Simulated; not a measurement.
# V_Ca (0) in a 24-atom cell of CaO (Fm-3m), part 2 of 2

Aim: the structure, spin and electronic states of V_Ca in CaO (Fm-3m) with charge 0. The model is a cell of 24 host atoms with 1 Ca taken out.

Plane-wave PAW DFT, r2SCAN; relaxation and single points of a defect supercell.

So far: Set-up; Relaxing the atoms, r2SCAN.

### Step 3. Single point

Level of this step: plane-wave PAW DFT, r2SCAN; single point of a neutral defect supercell on the structure relaxed with r2SCAN; PAW set soft_1.

Defect states can disperse in a cell of this size, so the energy is taken again at a 2×2×2 shifted mesh, on the relaxed structure. This run also reports how far each state near the gap is spread, and the spin density at the nuclei.

The sampling is now a 2×2×2 shifted mesh.

Input file q0_M2.point/input.yaml:

```yaml
crystal:
  checkpoint: "../q0_M2.relax.run"
  host: checkpoint
basis:
  ecutwfc: 500
  xc_grid: 2
hamiltonian:
  xc: r2scan
  pseudopotentials: { kind: paw, paw: { folder: soft_1 } }
kpoints:
  mp_grid: { grid: [2, 2, 2], shift: [0.5, 0.5, 0.5] }
magnetization:
  spin_polarized: true
  initial_magnetization: 2
  spin_locking: { lock_magnetization: hard }
scf:
  occupations: { method: fermi_dirac, width: 0.01 }
  max_iter: 60
output:
  forces: true
  eigenvalues: true
  charged_corrections:
    epsilon: 3.85
    static_epsilon: 16.67
    defect_position: [0.5, 0.5, 0.666667]
  eigenstates: { localisation: true }
  populations: true
  efg: {}
  band_densities: [{ bands: [v1, v1] }, { bands: [c1, c1] }]
  write_density: true
  write_potential: true
  volumetric_format: npy
  elf: true
checkpoint:
  read: "../q0_M2.relax.run"
  write: "../q0_M2.point.run"
  compress: false
  write_wavefunctions: false
  write_every: 100000
```

Command:

```bash
$ dft run input.yaml --threads 4 --pin off --max-ram 7536MiB --backend cpu --events-out ev --progress --plain --runs-dir out
```

Numbers of over 12 decimals in the logs are rounded to 6 here.

Output:

```text
[...]
crystal.checkpoint: the structure is that of <dir>, a `relax` run, at its step 4: its result, under r2scan at a charge of 0 e; 23 atoms read, 0 with a starting moment; crystal.structure_sha256 for this input is
[...]
Crystal: 23 atoms, lattice volume = 330.820 Å³
Basis set: ecut = 500 eV, 8407 PW (Γ), exchange–correlation on 100×100×150 points (8 copies of the dense FFT grid, shifted against one another)
Bands: 115, of which v1, the nominal top of the filled ones, is band 91 counted from 1 (90 counted from 0)
Symmetry: 1 space group operations
[...]
k-points: 4 of 8 (time reversal used)
[...]
Stability of the state it starts from, as read at its close in the collinear treatment: not read, because the mixer in use, unlike msr1, does not test its closes by its own steps (another_mixer); its run was given moments
Starting moments: Σ|m| = 2 μB on 23 of 23 sites; this step starts from the density that it was given
[...]
SCF iter  16: F=-26898.122705 eV  HF=-26898.122705 eV  |F-HF|=3.25e-9  |Δ(HF+E_count)|=   5.67e-8  Δρ=1.61e-6 (↑9.46e-7 ↓1.61e-6)  dr2=1.85e-8  dr2_τ=2.27e-10  dr2_m=1.05e-9  M=2.000 μB ∫|m|=2.331 μB  ethr=5.49e-11  ⟨swp⟩=10.1  Hψ=5702  notcnv=0
SCF 1 converged in 16 iterations: F = -26898.122705 eV  dr2 = 1.85e-8
[...]
this state was not tested for a lower state beside it, because the mixer in use, unlike msr1, does not test its closes by its own steps (another_mixer; see scf.mixing.algorithm and scf.lower_state_search)
SCF converged after 16 iterations
Magnetization: 2.0000 μB (92.0000 up, 90.0000 down)
Absolute magnetization: 2.3329 μB (∫|ρ↑−ρ↓|, with the PAW one-centre terms)
[...]
Per-site moments (μB) at R_I (Å): [(0.00559008, 0.936600), (0.054796, 0.977078), (0.00550995, 0.935982), [... 20 left out ...]
Free energy (F): -26898.122705 eV
[...]
Internal energy: -26898.122203 eV  (E = F + TS)
E sigma→0 (E₀):  -26898.122454 eV
Entropy (-TS):   -0.000502 eV (-0.022 meV/atom)
Fermi energy:    6.419856 (↑ 8.789749, ↓ 6.419856) eV
[...]
--- Forces (eV/Å), atoms counted from 1 ---
  atom   1  Ca     0.07342755     0.08794665    -0.07885918
  atom   2  O      0.01743937     0.01631314    -0.03121974
  [... 3 atoms left out ...]
  atom   6  O     -0.10124887    -0.10337866     0.07331157
  atom   7  Ca     0.07853220    -0.01065800    -0.09237285
  [... 1 atom left out ...]
  atom   9  Ca    -0.07449257     0.01300326     0.09594232
  atom  10  O      0.06152278     0.07497426    -0.03475635
  [... 1 atom left out ...]
  atom  12  O     -0.07377935    -0.06404768     0.03250307
  [... 2 atoms left out ...]
  atom  15  Ca     0.00862917    -0.07204169     0.09789996
  atom  16  O      0.07849430     0.06067108    -0.02933387
  [... 1 atom left out ...]
  atom  18  O     -0.06184065    -0.07762820     0.02693156
  [... 2 atoms left out ...]
  atom  21  Ca    -0.09217056    -0.09720452    -0.02106072
  atom  22  O      0.09665030     0.10042933    -0.06518429
  [... 1 atom left out ...]
  max |Σ_I F_I| component: 2.58e-3 eV/Å
--- PAW observables at the nuclei: V_zz in 10²¹ V/m², potentials from the cell's mean, atoms counted from 1 ---
  [... 10 lines on atoms farther from the defect left out ...]
  atom   6  O  V_zz =    +5.732809   η = 0.0589   by run symmetry: allowed
            electrostatic potential = -623.448775 V   contact ρ = 2156.435289 e/Å³   contact ρ_s (e/Å³): all electrons +0.251528, valence +0.699126
  atom   7  Ca V_zz =    +0.931000   η = 0.3913   by run symmetry: allowed
[...]
atom   9  Ca V_zz =    +0.917563   η = 0.3868   by run symmetry: allowed
[...]
atom  10  O  V_zz =    +5.239521   η = 0.0561   by run symmetry: allowed
[...]
atom  12  O  V_zz =    +5.501650   η = 0.0652   by run symmetry: allowed
[...]
atom  15  Ca V_zz =    +0.920776   η = 0.3863   by run symmetry: allowed
[...]
atom  16  O  V_zz =    +5.228600   η = 0.0552   by run symmetry: allowed
[...]
atom  18  O  V_zz =    +5.479533   η = 0.0638   by run symmetry: allowed
[...]
atom  21  Ca V_zz =    +0.676338   η = 0.6331   by run symmetry: allowed
[...]
atom  22  O  V_zz =    +5.936884   η = 0.0563   by run symmetry: allowed
[...]
--- Band table (eV; the first three rows and the last of 8) ---
[...]
[... further k-points left out ...]
--- Löwdin populations: 23 sites ---
  site symbol       q [e]    m [muB]
     0     Ca      8.3219    -0.0053
     1      O      7.3416     0.0582
  [... 3 atoms left out ...]
     5      O      7.2128     0.2953
     6     Ca      8.3248    -0.0052
  [... 1 atom left out ...]
     8     Ca      8.3249    -0.0052
     9      O      7.2193     0.2864
  [... 1 atom left out ...]
    11      O      7.2139     0.2957
  [... 2 atoms left out ...]
    14     Ca      8.3248    -0.0052
    15      O      7.2194     0.2861
  [... 1 atom left out ...]
    17      O      7.2142     0.2951
  [... 2 atoms left out ...]
    20     Ca      8.3222    -0.0052
    21      O      7.2093     0.3010
  [... 1 atom left out ...]
  spilling = 0.017318 (of n_electrons = 182.000000)
--- Band densities, each state counted as filled ---
  window                                       electrons  max residual (eV)  cut levels
  bands: [v1, v1]                    1.000000 + 1.000000             3.8e-5           0
  bands: [c1, c1]                    1.000000 + 1.000000             3.4e-5           0
```

Wall time 33 s (4 threads of AMD EPYC 7B13 (Zen 3), shared host); peak memory 1.5 GiB; 2.1 min of CPU time.

Under r2SCAN at a 2×2×2 shifted mesh the largest force component on this structure is 0.10 eV/Å, so it isn't at rest in these settings.

States next to the filling edge at the first k-point, on the run's own zero (eigenstates.tsv). The participation number counts the atoms that a state is spread over, of 23; bands count from 0.

```
spin  band  energy (eV)  occupation  participation  largest share on  share
down    84        5.952        1.00           10.5               O10   0.13
down    85        6.022        1.00           10.5                O4   0.13
down    86        6.132        1.00            9.0               O20   0.17
down    87        6.222        1.00            4.6                O6   0.32
down    88        6.299        1.00            5.6               O16   0.21
down    89        6.338        1.00           10.1               O10   0.13
down    90        6.541        0.00            9.3               O22   0.19
down    91        6.630        0.00            7.8               O18   0.17
down    92       11.426        0.00           18.0              Ca11   0.08
down    93       12.070        0.00           18.5               Ca9   0.08
down    94       12.170        0.00           18.8              Ca21   0.08
  up    86        5.710        1.00           11.2                O2   0.15
  up    87        5.761        1.00           11.3                O8   0.15
  up    88        5.829        1.00           10.3                O8   0.16
  up    89        5.859        1.00            9.4               O20   0.17
  up    90        6.127        1.00           11.9                O4   0.13
  up    91        6.153        1.00           10.5               O20   0.15
  up    92       11.425        0.00           18.0              Ca11   0.08
  up    93       12.046        0.00           18.3               Ca9   0.08
  up    94       12.157        0.00           18.6              Ca21   0.08
  up    95       12.472        0.00           19.6              Ca11   0.09
  up    96       12.504        0.00           16.3               Ca5   0.13
```

Under r2SCAN at the first k-point of a 2×2×2 shifted mesh, the highest filled state is spin down, spread over 10 of 23 atoms, and the lowest empty one, 0.20 eV above it, is spin down, spread over 9 of 23 atoms.

Valence electrons by atom (Löwdin), nearest atoms first, with the excess over far atoms of the same element, which can also hold differences between inequivalent host sites (the log counts sites from 0):

```
atom  distance from the centre (Å)  electrons  excess
 O22                          2.56      7.209  -0.127
 O10                          2.57      7.219  -0.117
 O12                          2.57      7.214  -0.122
 O16                          2.58      7.219  -0.117
 O18                          2.58      7.214  -0.122
  O6                          2.58      7.213  -0.123
Ca15                          3.32      8.325   0.005
 Ca9                          3.32      8.325   0.005
```

The largest moments in the atoms' spheres: O22 0.28, O12 0.27, O18 0.27, O6 0.27, O10 0.26, O16 0.26 μB.

Isotropic hyperfine couplings from the contact spin densities (Fermi contact term with core polarisation, no dipolar part), the largest:

```
atom  isotope  distance from the centre (Å)  contact spin density (e/Å³)  A (MHz)
 O22      17O                          2.56                        0.257    -11.6
 O12      17O                          2.57                        0.254    -11.4
 O18      17O                          2.58                        0.253    -11.4
  O6      17O                          2.58                        0.252    -11.3
 O10      17O                          2.57                        0.246    -11.0
 O16      17O                          2.58                        0.245    -11.0
  O8      17O                          5.35                        0.124     -5.6
 O14      17O                          5.35                        0.123     -5.5
Ca17     43Ca                          3.38                       -0.128      2.9
Ca11     43Ca                          3.39                       -0.128      2.9
```

Spin density in the ac plane at fractional y = 0.500, through the centre, with atoms of Ca within 0.45 Å of it.

Ten even steps from '0' (-3.16 × 1e-3 e/Å³) to '9' (-0.01 × 1e-3 e/Å³), each cell a mean:
```
4467777764578888886
7667788765689988999
8777789876778889998
7788678876677788998
7789866766688778998
8778876666678877888
4667777777777776654
0156666777776666520
1146667777777766652
6677778877766788777
8998779976666689977
8898878876677678987
8899888776678876887
8999889876678887777
7898889875577777755
4588888754578777863
5678899866888888886
7898899977888999998
9999899976789999999
9999999976689999999
9999999876689999999
8999999887789998998
6899999887679998887
3588778876468988865
```
Columns run along a (6.8 Å), rows up along c (10.2 Å). Atoms in or near the plane, at fractional coordinates: Ca at (0.01, 0.99), Ca at (0.99, 0.34), Ca at (0.00, 0.67), Ca at (0.50, 0.99), Ca at (0.50, 0.34).

Electrostatic potential energy in the ac plane at fractional y = 0.500, through the centre, with atoms of Ca within 0.45 Å of it. With pseudopotentials it is smooth inside the atoms' cores, unlike the true potential.

Ten even steps from '0' (-58 eV) to '9' (13 eV), each cell a mean:
```
0047999740026899862
4357999975347899987
8778999998778899999
9999999999999999999
9999999999999999888
7899999999999998766
3689999999999998631
0268999999999999730
0158999999999999862
5468999999999999987
8888999999999999999
9999999999999999999
9999998889999999888
7899998766899998766
3689998511478998621
0278998610047998730
0158999851036899862
5568999986557899987
8888999999888999999
9999999999999999999
9999999999999999999
8899998777899999877
3689998532589998742
0268998510158999740
```
Columns run along a (6.8 Å; values clipped at the 3rd and 97th percentile), rows up along c (10.2 Å). Atoms in or near the plane, at fractional coordinates: Ca at (0.01, 0.99), Ca at (0.99, 0.34), Ca at (0.00, 0.67), Ca at (0.50, 0.99), Ca at (0.50, 0.34).

Valence density in the ac plane at fractional y = 0.500, through the centre, with atoms of Ca within 0.45 Å of it. It is the smooth field of the valence electrons, not physical close to the nuclei.

Ten even steps from '0' (0.0 e/Å³) to '9' (6.5 e/Å³), each cell a mean:
```
9730000038851000015
3420000002431000001
0000000000000000000
0000000000000000000
0000000000000000000
0000000000000000011
4100000000000000146
9510000000000000048
8720000000000000015
3320000000000000001
0000000000000000000
0000000000000000000
0000000000000000000
0000000121000000011
4100000266300000157
9510000269830000149
7620000026741000015
2210000001221000001
0000000000000000000
0000000000000000000
0000000000000000000
0000000010000000001
4100000245200000035
9510000269720000038
```
Columns run along a (6.8 Å), rows up along c (10.2 Å). Atoms in or near the plane, at fractional coordinates: Ca at (0.01, 0.99), Ca at (0.99, 0.34), Ca at (0.00, 0.67), Ca at (0.50, 0.99), Ca at (0.50, 0.34).

### Step 4. Results

```yaml
charge: 0
total_moment: 2.00 μB, locked in the input
energy_gained_in_the_first_finished_relaxation_of_this_state_as_set_up: 1.03 eV, from the randomly displaced start
largest_displacement_from_the_ideal_sites: 0.17 Å
atoms_nearest_to_the_centre: O 2.56, O 2.57, O 2.57, O 2.58, O 2.58, O 2.58 Å
highest_filled_state_at_the_first_k_point: spin down, spread over 10 of 23 atoms
lowest_empty_state_at_the_first_k_point: 0.20 eV above it, spin down, spread over 9 of 23 atoms
largest_moment_in_an_atom_s_sphere: 0.28 μB on O22; 5 others come within a tenth of that
largest_contact_hyperfine_coupling: -11.6 MHz (17O, O22)
```

At charge 0 the cell relaxes by 1.03 eV from its start (a figure that depends in part on that start) in its first finished relaxation; after the last one (r2SCAN) atoms stand up to 0.17 Å from the ideal sites; at the first k-point the highest filled state is spread over 10 of 23 atoms and the lowest empty one lies 0.20 eV above it. The energy fell by 1.034 eV from the randomly displaced start; against the sites as typed, O6 ends farthest off, by 0.17 Å, once the mean shift is taken out. What this leaves open: the images are only 6.8 Å apart; r2SCAN makes the gap too small and tends to spread out bound carriers; force components of up to 0.10 eV/Å remain in a run at the final settings.

[Logs are printed without paths, hosts, clocks, repeated set-up lines and the standing remarks that a program may print on its own settings, such as how far it seeks lower states.]

[Hosts, paths, dates, database ids (printed as entryN), source tags and the programs' standing remarks are cut or masked in the printed files.]

[A defect's name tells the site on which it was built; relaxed atoms can leave that site.]

[For some hosts the program warned that the k-mesh of the response run may be too coarse for force constants and the static dielectric constant; such warnings are not shown here.]
